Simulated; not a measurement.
# 1,4-phenylene with amine ends, between Au (111) faces with adatoms

Where do the molecule's levels lie against the Fermi level, and what passes?

The experiment to be reproduced. STM break junctions of 1,4-benzenediamine between gold in solution at room temperature and 25 mV gave a most frequent conductance of 0.0064 ± 0.0004 G0 (Venkataraman et al., Nano Lett. (2006), arXiv:cond-mat/0603281).

Method: DFT PBE, plane waves, PAW; relaxation of a junction, electrodes held but for their tips, in the first sound run; inputs show where later runs differ.

## 1. The structure

The cell holds 90 atoms: 74 Au, 2 N, 6 C and 8 H. Cell: a = 8.825 Å, b = 8.825 Å, c = 29.061 Å, α = 90.0°, β = 90.0°, γ = 60.0°. Electrodes: Au (111) 3x3 face with an adatom; the apex atoms were set 7.782 Å apart; the free molecule is Nc1ccc(N)cc1. Regions: lower lead, 37 atoms (37 Au); bridge, 16 atoms (2 N, 6 C and 8 H); upper lead, 37 atoms (37 Au). The structure is stacked along c, and the current runs across the ab planes.

## 2. Relaxing the junction

The bridge and the electrodes' tips relax, while 72 atoms stay at the lead's spacing, so that the ends still repeat as a lead.

The input, input.yaml:

```yaml
crystal:
  lattice:
    - [8.8246926292, 0.0, 0.0]
    - [4.4123463146, 7.6424079975, 0.0]
    - [0.0, 0.0, 29.0614331031]
  atoms:
    - { symbol: Au, position: [0.722222222, 0.722222222, 0.0] }
    - { symbol: Au, position: [0.722222222, 0.055555556, 0.0] }
    - { symbol: Au, position: [0.722222222, 0.388888889, 0.0] }
    - { symbol: Au, position: [0.055555556, 0.722222222, 0.0] }
    - { symbol: Au, position: [0.055555556, 0.055555556, 0.0] }
    - { symbol: Au, position: [0.055555556, 0.388888889, 0.0] }
    - { symbol: Au, position: [0.388888889, 0.722222222, 0.0] }
    - { symbol: Au, position: [0.388888889, 0.055555556, 0.0] }
    - { symbol: Au, position: [0.388888889, 0.388888889, 0.0] }
    - { symbol: Au, position: [0.833333333, 0.833333333, 0.082644827] }
    - { symbol: Au, position: [0.833333333, 0.166666667, 0.082644827] }
    - { symbol: Au, position: [0.833333333, 0.5, 0.082644827] }
    - { symbol: Au, position: [0.166666667, 0.833333333, 0.082644827] }
    - { symbol: Au, position: [0.166666667, 0.166666667, 0.082644827] }
    - { symbol: Au, position: [0.166666667, 0.5, 0.082644827] }
    - { symbol: Au, position: [0.5, 0.833333333, 0.082644827] }
    - { symbol: Au, position: [0.5, 0.166666667, 0.082644827] }
    - { symbol: Au, position: [0.5, 0.5, 0.082644827] }
    - { symbol: Au, position: [0.944444444, 0.944444444, 0.165289655] }
    - { symbol: Au, position: [0.944444444, 0.277777778, 0.165289655] }
    - { symbol: Au, position: [0.944444444, 0.611111111, 0.165289655] }
    - { symbol: Au, position: [0.277777778, 0.944444444, 0.165289655] }
    - { symbol: Au, position: [0.277777778, 0.277777778, 0.165289655] }
    - { symbol: Au, position: [0.277777778, 0.611111111, 0.165289655] }
    - { symbol: Au, position: [0.611111111, 0.944444444, 0.165289655] }
    - { symbol: Au, position: [0.611111111, 0.277777778, 0.165289655] }
    - { symbol: Au, position: [0.611111111, 0.611111111, 0.165289655] }
    - { symbol: Au, position: [0.055555556, 0.055555556, 0.247934482] }
    - { symbol: Au, position: [0.055555556, 0.388888889, 0.247934482] }
    - { symbol: Au, position: [0.055555556, 0.722222222, 0.247934482] }
    - { symbol: Au, position: [0.388888889, 0.055555556, 0.247934482] }
    - { symbol: Au, position: [0.388888889, 0.388888889, 0.247934482] }
    - { symbol: Au, position: [0.388888889, 0.722222222, 0.247934482] }
    - { symbol: Au, position: [0.722222222, 0.055555556, 0.247934482] }
    - { symbol: Au, position: [0.722222222, 0.388888889, 0.247934482] }
    - { symbol: Au, position: [0.722222222, 0.722222222, 0.247934482] }
    - { symbol: Au, position: [0.5, 0.5, 0.324794171] }
    - { symbol: "N", position: [0.602628075, 0.294681014, 0.378583829] }
    - { symbol: C, position: [0.55600678, 0.387952084, 0.420014722] }
    - { symbol: C, position: [0.662467299, 0.446760889, 0.439081182] }
    - { symbol: C, position: [0.609271724, 0.553184527, 0.478273878] }
    - { symbol: C, position: [0.443992944, 0.612048127, 0.497340443] }
    - { symbol: C, position: [0.337532371, 0.553239471, 0.478273938] }
    - { symbol: C, position: [0.390727975, 0.446815815, 0.439081245] }
    - { symbol: "N", position: [0.397371772, 0.705319067, 0.538771365] }
    - { symbol: H, position: [0.733783158, 0.223414225, 0.373359101] }
    - { symbol: H, position: [0.542698462, 0.223453186, 0.373359038] }
    - { symbol: H, position: [0.789105886, 0.408769068, 0.423949649] }
    - { symbol: H, position: [0.697951756, 0.591133084, 0.493405301] }
    - { symbol: H, position: [0.210893686, 0.591231424, 0.493405415] }
    - { symbol: H, position: [0.302047897, 0.40886743, 0.42394979] }
    - { symbol: H, position: [0.457301417, 0.776546833, 0.543996142] }
    - { symbol: H, position: [0.266216658, 0.776585777, 0.543996152] }
    - { symbol: Au, position: [0.5, 0.5, 0.592561001] }
    - { symbol: Au, position: [0.277777778, 0.277777778, 0.669420691] }
    - { symbol: Au, position: [0.277777778, 0.611111111, 0.669420691] }
    - { symbol: Au, position: [0.277777778, 0.944444444, 0.669420691] }
    - { symbol: Au, position: [0.611111111, 0.277777778, 0.669420691] }
    - { symbol: Au, position: [0.611111111, 0.611111111, 0.669420691] }
    - { symbol: Au, position: [0.611111111, 0.944444444, 0.669420691] }
    - { symbol: Au, position: [0.944444444, 0.277777778, 0.669420691] }
    - { symbol: Au, position: [0.944444444, 0.611111111, 0.669420691] }
    - { symbol: Au, position: [0.944444444, 0.944444444, 0.669420691] }
    - { symbol: Au, position: [0.388888889, 0.388888889, 0.752065518] }
    - { symbol: Au, position: [0.388888889, 0.722222222, 0.752065518] }
    - { symbol: Au, position: [0.388888889, 0.055555556, 0.752065518] }
    - { symbol: Au, position: [0.722222222, 0.388888889, 0.752065518] }
    - { symbol: Au, position: [0.722222222, 0.722222222, 0.752065518] }
    - { symbol: Au, position: [0.722222222, 0.055555556, 0.752065518] }
    - { symbol: Au, position: [0.055555556, 0.388888889, 0.752065518] }
    - { symbol: Au, position: [0.055555556, 0.722222222, 0.752065518] }
    - { symbol: Au, position: [0.055555556, 0.055555556, 0.752065518] }
    - { symbol: Au, position: [0.5, 0.5, 0.834710345] }
    - { symbol: Au, position: [0.5, 0.833333333, 0.834710345] }
    - { symbol: Au, position: [0.5, 0.166666667, 0.834710345] }
    - { symbol: Au, position: [0.833333333, 0.5, 0.834710345] }
    - { symbol: Au, position: [0.833333333, 0.833333333, 0.834710345] }
    - { symbol: Au, position: [0.833333333, 0.166666667, 0.834710345] }
    - { symbol: Au, position: [0.166666667, 0.5, 0.834710345] }
    - { symbol: Au, position: [0.166666667, 0.833333333, 0.834710345] }
    - { symbol: Au, position: [0.166666667, 0.166666667, 0.834710345] }
    - { symbol: Au, position: [0.611111111, 0.611111111, 0.917355173] }
    - { symbol: Au, position: [0.611111111, 0.944444444, 0.917355173] }
    - { symbol: Au, position: [0.611111111, 0.277777778, 0.917355173] }
    - { symbol: Au, position: [0.944444444, 0.611111111, 0.917355173] }
    - { symbol: Au, position: [0.944444444, 0.944444444, 0.917355173] }
    - { symbol: Au, position: [0.944444444, 0.277777778, 0.917355173] }
    - { symbol: Au, position: [0.277777778, 0.611111111, 0.917355173] }
    - { symbol: Au, position: [0.277777778, 0.944444444, 0.917355173] }
    - { symbol: Au, position: [0.277777778, 0.277777778, 0.917355173] }
kpoints:
  mp_grid: { grid: [2, 2, 1] }
scf:
  occupations: { method: fermi_dirac, width: 0.1 }
hamiltonian:
  xc: pbe
relax:
  constraints:
    - { sites: [0, 1, 2, 3, 4, 5, 6, 7, 8, 9, 10, 11, 12, 13, 14, 15, 16, 17, 18, 19, 20, 21, 22, 23, 24, 25, 26, 27, 28, 29, 30, 31, 32, 33, 34, 35, 54, 55, 56, 57, 58, 59, 60, 61, 62, 63, 64, 65, 66, 67, 68, 69, 70, 71, 72, 73, 74, 75, 76, 77, 78, 79, 80, 81, 82, 83, 84, 85, 86, 87, 88, 89] }
  f_tol: 0.05
  max_steps: 35
```

Started as:

```
dft run input.yaml --threads 16 --pin off --max-ram 61440MiB --backend cuda --events-out ev --progress --plain --runs-dir out
```

Numbers of over 12 decimals in the logs are rounded to 6 here.

Log:

```text
Warning: the atoms were moved onto the symmetric positions of the space group found under crystal.symmetry.tolerance 1.0e-5 (fractional; no operation is sought that the atoms, as they stand in a round, miss by more than twice it, and no atom is moved by as much as it), and the run uses the moved positions. Before a round's move an operation carried an atom to 4.78e-6 Å from where it should land, the largest such dist [...]
[...]
SCF 1 converged in 7 iterations: F = -975443.090730 eV  dr2 = 7.64e-6
[...]
SCF 2 converged in 6 iterations: F = -975443.258478 eV  dr2 = 3.42e-6
[...]
SCF 3 converged in 5 iterations: F = -975443.327888 eV  dr2 = 4.63e-6
[...]
SCF 4 converged in 5 iterations: F = -975443.329939 eV  dr2 = 6.95e-7
[...]
SCF 5 converged in 6 iterations: F = -975443.334737 eV  dr2 = 5.79e-8
[...]
SCF 6 converged in 4 iterations: F = -975443.335493 eV  dr2 = 2.26e-6
[...]
SCF 7 converged in 3 iterations: F = -975443.335494 eV  dr2 = 5.40e-8
[...]
SCF converged after 3 iterations
[...]
- { symbol: Au, position: [0.388889, 0.388889, 0.247934] }
    - { symbol: Au, position: [0.388889, 0.722222, 0.247934] }
    - { symbol: Au, position: [0.722222, 0.055555556, 0.247934] }
    - { symbol: Au, position: [0.722222, 0.388889, 0.247934] }
    - { symbol: Au, position: [0.722222, 0.722222, 0.247934] }
    - { symbol: Au, position: [0.493836, 0.512324, 0.320539] }
    - { symbol: N, position: [0.597502, 0.304950, 0.376622] }
    - { symbol: C, position: [0.552321, 0.395333, 0.419431] }
    - { symbol: C, position: [0.663340, 0.447834, 0.439118] }
    - { symbol: C, position: [0.611211, 0.552118, 0.478237] }
    - { symbol: C, position: [0.447679, 0.604667, 0.497924] }
    - { symbol: C, position: [0.336660, 0.552166, 0.478237] }
    - { symbol: C, position: [0.388789, 0.447882, 0.439118] }
    - { symbol: N, position: [0.402498, 0.695050, 0.540733] }
    - { symbol: H, position: [0.728820, 0.230743, 0.370862] }
    - { symbol: H, position: [0.540357, 0.230775, 0.370862] }
    - { symbol: H, position: [0.789609, 0.409287, 0.423282] }
    - { symbol: H, position: [0.698960, 0.590628, 0.494073] }
    - { symbol: H, position: [0.210391, 0.590713, 0.494073] }
    - { symbol: H, position: [0.301040, 0.409372, 0.423282] }
    - { symbol: H, position: [0.459643, 0.769225, 0.546493] }
    - { symbol: H, position: [0.271180, 0.769257, 0.546493] }
    - { symbol: Au, position: [0.506164, 0.487676, 0.596816] }
    - { symbol: Au, position: [0.277778, 0.277778, 0.669421] }
    - { symbol: Au, position: [0.277777778, 0.611111, 0.669421] }
    - { symbol: Au, position: [0.277778, 0.944444, 0.669421] }
    - { symbol: Au, position: [0.611111, 0.277778, 0.669421] }
    - { symbol: Au, position: [0.611111, 0.611111, 0.669421] }
    - { symbol: Au, position: [0.611111111, 0.944444, 0.669421] }
    - { symbol: Au, position: [0.944444, 0.277778, 0.669421] }
    - { symbol: Au, position: [0.944444, 0.611111, 0.669421] }
    - { symbol: Au, position: [0.944444, 0.944444, 0.669421] }
    - { symbol: Au, position: [0.388889, 0.388889, 0.752066] }
    - { symbol: Au, position: [0.388889, 0.722222, 0.752066] }
    - { symbol: Au, position: [0.388889, 0.055555556, 0.752066] }
    - { symbol: Au, position: [0.722222, 0.388889, 0.752066] }
    - { symbol: Au, position: [0.722222, 0.722222, 0.752066] }
    - { symbol: Au, position: [0.722222, 0.055555556, 0.752066] }
    - { symbol: Au, position: [0.055556, 0.388889, 0.752066] }
    - { symbol: Au, position: [0.055556, 0.722222, 0.752066] }
    - { symbol: Au, position: [0.055556, 0.055555556, 0.752066] }
    - { symbol: Au, position: [0.5, 0.5, 0.834710] }
    - { symbol: Au, position: [0.500000, 0.833333, 0.834710] }
    - { symbol: Au, position: [0.5, 0.166667, 0.834710] }
    - { symbol: Au, position: [0.833333, 0.5, 0.834710] }
    - { symbol: Au, position: [0.833333, 0.833333, 0.834710] }
    - { symbol: Au, position: [0.833333, 0.166667, 0.834710] }
    - { symbol: Au, position: [0.166667, 0.5, 0.834710] }
    - { symbol: Au, position: [0.166667, 0.833333, 0.834710] }
    - { symbol: Au, position: [0.166667, 0.166667, 0.834710] }
    - { symbol: Au, position: [0.611111, 0.611111, 0.917355] }
    - { symbol: Au, position: [0.611111111, 0.944444, 0.917355] }
    - { symbol: Au, position: [0.611111, 0.277778, 0.917355] }
    - { symbol: Au, position: [0.944444, 0.611111, 0.917355] }
    - { symbol: Au, position: [0.944444, 0.944444, 0.917355] }
    - { symbol: Au, position: [0.944444, 0.277778, 0.917355] }
    - { symbol: Au, position: [0.277777778, 0.611111, 0.917355] }
    - { symbol: Au, position: [0.277778, 0.944444, 0.917355] }
    - { symbol: Au, position: [0.277778, 0.277778, 0.917355] }
```

Run time: 11 s. Hardware: 1 × NVIDIA GB200 with 16 threads of Arm Neoverse V2, shared host; peak memory 1.9 GiB.

Step by step:

| step | energy less that of the first step (eV) | largest force component (eV/Å) |
| --- | --- | --- |
| 1 | 0.0000 | 1.2678 |
| 2 | -0.1677 | 0.7931 |
| 3 | -0.2372 | 0.2162 |
| 4 | -0.2392 | 0.1224 |
| 5 | -0.2440 | 0.1293 |
| 6 | -0.2448 | 0.0367 |
| 7 | -0.2448 | 0.0367 |

The atoms that moved most (Å):

| atom | dx | dy | dz | length |
| --- | --- | --- | --- | --- |
| Au37 | 0.000 | 0.094 | -0.124 | 0.155 |
| Au54 | 0.000 | -0.094 | 0.124 | 0.155 |
| N45 | 0.000 | -0.078 | 0.057 | 0.097 |
| N38 | 0.000 | 0.078 | -0.057 | 0.097 |
| H46 | -0.011 | 0.056 | -0.073 | 0.092 |
| H53 | 0.011 | -0.056 | 0.073 | 0.092 |
| H47 | 0.012 | 0.056 | -0.073 | 0.092 |
| H52 | -0.012 | -0.056 | 0.073 | 0.092 |

Numbers from this step:

```
energy at zero smearing : -975442.7312 eV
```

The largest force component on a free atom ends at 0.037 eV/Å, under the limit of 0.05. The apex atoms end 8.03 Å apart, and their nearest bridge atoms lie at 2.27 Å (Au–N) and 2.27 Å (Au–N).

(Part 1 of 3 ends here.)

[Logs are printed without paths, hosts, clocks, repeated set-up lines and the standing remarks that a program may print on its own settings, such as how far it seeks lower states.]

[Hosts, paths, dates, database ids (printed as entryN), source tags and the programs' standing remarks are cut or masked in the printed files.]
